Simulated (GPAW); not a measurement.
# BeSe (F-43m): refractive index against wavelength

The refractive index of BeSe (F-43m) below the direct gap (4.50 eV on the mesh) is read from one computed spectrum, n = √(Re ε).

Symmetry: F-43m, No. 216, cubic system. Conventional cell: a = 5.070 Å, b = 5.070 Å, c = 5.070 Å, α = 90.00°, β = 90.00°, γ = 90.00°. Around Se on site c lie 4 Be at 2.20 Å. Be on site a is surrounded by 4 Se at 2.20 Å.

Method: GPAW 26.7.0, LDA, RPA, k-mesh 16×16×16, local fields up to 50 eV, Lorentzian half width 0.1 eV.

Launch of the response step: `OMP_NUM_THREADS=1 python df.py`. The run took 55 s, its band step included, on 1 thread of Arm Neoverse V1 (shared host).

| wavelength (nm) | photon energy E (eV) | n |
| --- | --- | --- |
| 1064 | 1.165 | 2.4376 |
| 850 | 1.459 | 2.4557 |
| 700 | 1.771 | ? |
| 633 | 1.959 | 2.4983 |
| 532 | 2.331 | 2.5414 |
| 450 | 2.755 | 2.6060 |
| 405 | 3.061 | 2.6657 |

In the single-oscillator model n² − 1 = E₀E_d/(E₀² − E²), so 1/(n² − 1) = E₀/E_d − E²/(E₀E_d) is linear in E².

Working, on the rows shown:

| x = E² (eV²) | y = 1/(n² − 1) |
| --- | --- |
| 1.35784 | 0.202352 |
| 2.12762 | 0.198789 |
| 3.83641 | 0.190785 |
| 5.43137 | 0.183193 |
| 7.59115 | 0.172675 |
| 9.37179 | 0.163775 |

Means: x̄ = 4.9527, ȳ = 0.18526. Σ(x − x̄)(y − ȳ) = -0.235, Σ(x − x̄)² = 48.87. Slope = -0.235 / 48.87 = -0.004808; intercept = ȳ − slope · x̄ = 0.20907. Turned back into n, the line misses the rows shown by at most 0.0017.

**Question.** Fill in the last column of the withheld row.

**Answer.** At x = 3.1372 the line gives y = 0.19399, that is 2.4809. The run gave 2.4804, so the interpolation is off by 0.0005, 0.2 % of the range in the table.

Refitted with all rows, the slope is -0.004811 and the intercept 0.2091. These give E₀ = √(intercept/−slope) = 6.59 eV and E_d = E₀/intercept = 31.5 eV; E₀ is 1.5 times the direct gap. The electronic limit at long wavelengths, without lattice vibrations, is n = √(1 + 1/intercept) = 2.405. The cell comes from an older database entry, whose edges can be off by a per cent or so. Excitons are left out; LDA gaps are as a rule too small. The values come from a sum over the points of one k-mesh and carry its error, which grows as the direct gap shrinks. The local-field cutoff holds few shells of reciprocal vectors for this small cell, so ε∞ can read a few per cent high. Spin-orbit coupling is left out.
